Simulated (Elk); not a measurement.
# Cost against accuracy in the optics of PbI2, part 2 of 2

Aim: to see which settings the spectrum of PbI2 depends on, and what each costs.

Elk 11.2.3 (patched build); DFT, LDA, all-electron APW+lo, Dirac cores, scalar-relativistic bands, independent-particle optical response without local fields.

So far. Step 8 (Ground state with TB-mBJ): With TB-mBJ the gap on the mesh is 2.95 eV, against 2.03 eV in the first ground state. Step 9 (Functional TB-mBJ): ε∞ goes from 7.50 to 5.70, at 8.3 times the base run's time with the bands' step included (this step alone took 2 s, against 1.5 s).

## (12) Ground state with TB-mBJ and spin-orbit coupling

This step: DFT, mBJ, all-electron APW+lo, Dirac cores, scalar-relativistic bands with second-variational spin-orbit coupling, ground state (Elk 11.2.3 (patched build)).

File elk.in:

```
tasks
  1
  120

xctype
  100 208 12

metagga
  .true.

nempty
  9

lorbcnd
  .true.

rgkmax
  7.0

spinorb
  .true.

cmagz
  .true.

swidth
  0.0018375

maxscl
  100

epsengy
  1e-05

sppath
  './'

avec
  8.607702497629 0.000000000000 0.000000000000
  -4.303851248814 7.454489031165 0.000000000000
  0.000000000000 0.000000000000 13.184619171514

atoms
  2
  'Pb.in'
  1
  0.000000000000 0.000000000000 0.000000000000   0.000 0.000 0.000
  'I.in'
  2
  0.666666666667 0.333333333333 0.735000000000   0.000 0.000 0.000
  0.333333333333 0.666666666667 0.265000000000   0.000 0.000 0.000

ngridk
  9 9 4
```

Run with:

```console
> OMP_NUM_THREADS=4 elk
```

Numbers of over 12 decimals in the logs are rounded to 6 here.

What it wrote:

```text
──────────────────┐
│ Loop number : 14 │
└──────────────────┘

Energies :
 Fermi                       :     0.129472
 sum of occupied eigenvalues :     -21666.454380201
 electron kinetic            :      39490.943495646
 core electron kinetic       :      38986.225099319
 Coulomb                     :     -73903.558131686
 Coulomb potential           :     -60133.079780801
 nuclear-nuclear             :     -2458.6417777670
 electron-nuclear            :     -82791.993222454
 Hartree                     :      11347.076868535
[...]
muffin-tins
  species : 1 (Pb)
   atom 1                    :  -0.6650416855E-23
  species : 2 (I)
   atom 1                    :   0.6017224033E-22
   atom 2                    :   0.6017224033E-22
 total in muffin-tins        :   0.1136940638E-21
 total moment                :   0.2511706388E-21

Tran-Blaha '09 constant c :    1.249301346

┌──────────────────────────────┐
│ Self-consistent loop stopped │
└──────────────────────────────┘

Warning : core states of species 1 leak from the muffin-tin :   0.1110439281E-02

Warning : core states of species 2 leak from the muffin-tin :   0.1918319954E-03

Wrote STATE.OUT
[key lines of the parts left out:]
total energy                :     -34412.614716493
```

Elapsed: 6.9 min, on 4 threads of Arm Neoverse V2, shared host; peak memory 1 GiB.

This step gave:

| Quantity | Value |
| --- | --- |
| Fermi energy | 3.523 eV |
| DOS at the Fermi level | 2.02e-9 states/eV/cell |
| gap on the k-mesh | 2.266 eV |
| direct gap on the mesh | 2.266 eV |
| total moment | 2.51e-22 μB |

With TB-mBJ and spin-orbit coupling the gap on the mesh is 2.27 eV, against 2.03 eV in the first ground state.

## (13) Spin-orbit coupling, TB-mBJ

Does spin-orbit coupling matter here? It needs spinor wave functions, so it costs several times more.

This step: DFT, mBJ, all-electron APW+lo, Dirac cores, scalar-relativistic bands with second-variational spin-orbit coupling, independent-particle optical response without local fields (Elk 11.2.3 (patched build)).

Changes to elk.in since step 12:

```diff
@@ -1,4 +1,7 @@
 tasks
-  1
-  120
+  121
+
+optcomp
+  1 1
+  3 3
 
@@ -26,9 +29,7 @@
 swidth
-  0.0018375
+  0.0055124
 
-maxscl
-  100
-
-epsengy
-  1e-05
+wplot
+  400 100 0
+  0.0 0.58799
```

Run with:

```console
> OMP_NUM_THREADS=4 elk
```

What it wrote:

```text
┌─────────────────────────────────┐
│ Elk code version 11.2.3 started │
└─────────────────────────────────┘

Info(readinput): parameters set by metagga option
 lmaxi : 2
 gmaxvr :    16.00000000
 nrmtscf :    3.000000000
 msmgmt : 4
 epspot :    1000000.000
 epsengy :   0.1000000000E-05
 rminall :   0.1000000000E-04

┌────────────────────┐
│ Current task : 121 │
└────────────────────┘

Warning(chksvso): spin-orbit splittings by the second variation are low [figures from our tests cut]: local-orbitals by j (lorbdm 7 and 8, zora) mend levels alone

Warning(init1): few empty states an atom for a second variation :    9.000000000
 they are its basis, with spin, DFT+U, afieldc (12 by default), in Hartree-Fock and RDMFT; 30 and more for pressures

Info(dielectric):
 dielectric tensor written to EPSILON_ij.OUT
 optical conductivity written to SIGMA_ij.OUT
 for components
  i = 1, j = 1
  i = 3, j = 3

┌──────────────────┐
│ Elk code stopped │
└──────────────────┘
```

Elapsed: 5.6 s, on 4 threads; peak memory 0.1 GiB; 23 s of CPU time.

Read-outs, printed or worked out from the files:

| Property | Result |
| --- | --- |
| electronic dielectric constant ε∞, mean over x, y and z (by symmetry where fewer were run) | 6.094 |

TB-mBJ gaps from this build of Elk lie 0.1 to 0.25 eV off published all-electron values in test cases.

The runs together, line E ∥ x. Table of Im ε, E ∥ x by photon energy; read off at these points:

```csv
photon energy (eV),functional TB-mBJ,"spin-orbit coupling, TB-mBJ"
0.00,0,0
0.50,0.0281,0.0411
1.00,0.0606,0.0926
1.50,0.104,0.176
2.00,0.171,0.387
2.50,0.296,1.41
3.00,0.617,4.12
3.50,2.29,7.57
4.00,9.65,8.26
4.40,13.6,9.49
4.50,13.0,8.97
4.84,14.5,7.89
5.00,12.1,7.20
5.50,6.67,6.27
6.00,3.35,4.38
6.50,2.08,3.08
7.00,2.17,2.98
7.50,1.84,2.40
8.00,3.85,3.69
8.20,4.78,3.62
8.50,3.80,3.63
9.00,3.18,3.36
9.50,2.72,2.84
10.00,2.57,2.74
10.50,2.88,2.74
11.00,2.71,2.58
11.50,2.27,2.25
12.00,1.52,1.61
12.50,1.21,1.22
13.00,0.892,0.955
13.50,0.790,0.792
14.00,0.646,0.686
14.50,0.661,0.661
15.00,0.576,0.639
15.50,0.635,0.569
```

Against “functional TB-mBJ”: ε∞ goes from 5.70 to 6.09, at 3.1 times that run's time with the bands' step included (this step alone took 5.6 s, against 2 s).

## (14) Runs side by side

Missteps, static runs and runs along another axis are left out of this table.

Times include the step that made the bands; memory is that of the last step alone.

Times are for 4 threads of Arm Neoverse V2, shared host. The series side by side:

```csv
no.,run,"electronic dielectric constant ε∞, mean over x, y and z (by symmetry where fewer were run)",time,memory (GiB)
1,independent particles,7.497,16 s,0.05
2,RPA with local fields,6.022,7.1 min,0.37
3,bootstrap kernel,6.559,7.2 min,0.36
4,functional PBE,7.077,20 s,0.06
5,functional TB-mBJ,5.698,2.3 min,0.1
6,"spin-orbit coupling, TB-mBJ",6.094,7 min,0.1
```

## (15) Summary of results

* electronic dielectric constant ε∞, mean over x, y and z (by symmetry where fewer were run) (independent particles): 7.50

In words: ε∞ moves most in “functional TB-mBJ” (-24 %), “RPA with local fields” (-20 %) and “bootstrap kernel, local fields included” (-13 %). On the mesh the gap is 2.03 eV and the least direct gap 2.03 eV. With PBE the gap on the mesh is 2.21 eV, against 2.03 eV in the first ground state. With TB-mBJ the gap on the mesh is 2.95 eV, against 2.03 eV in the first ground state. With TB-mBJ and spin-orbit coupling the gap on the mesh is 2.27 eV, against 2.03 eV in the first ground state. Across the runs of step 14 the electronic dielectric constant ε∞, mean over x, y and z (by symmetry where fewer were run) runs from 5.70 (functional TB-mBJ) to 7.50 (independent particles), while the wall time spans a factor of 26. In the base spectrum excitons and phonon-assisted transitions are missing, and so are local fields; LDA gaps are as a rule too small, which pulls the onset down and ε∞ up, while the missing spin-orbit coupling works the other way with such heavy atoms. Long-range and bootstrap kernels model the attraction of electron and hole only roughly. Spin-orbit coupling is left out of the base run although heavy atoms are present. In the base run the sum runs over mesh points 0.23 Å⁻¹ apart with no interpolation, so peaks are partly noise of the mesh and static values carry its error. Besides steps told in other documents, this task had 2 steps that ran out of time; those not told in a step above aren't shown.

[Machine, clock and banner lines and Python warnings are left out of the logs.]

[Logs are printed without paths, hosts, clocks, repeated set-up lines and the standing remarks that a program may print on its own settings, such as how far it seeks lower states.]

[Hosts, paths, dates, database ids (printed as entryN), source tags and the programs' standing remarks are cut or masked in the printed files.]
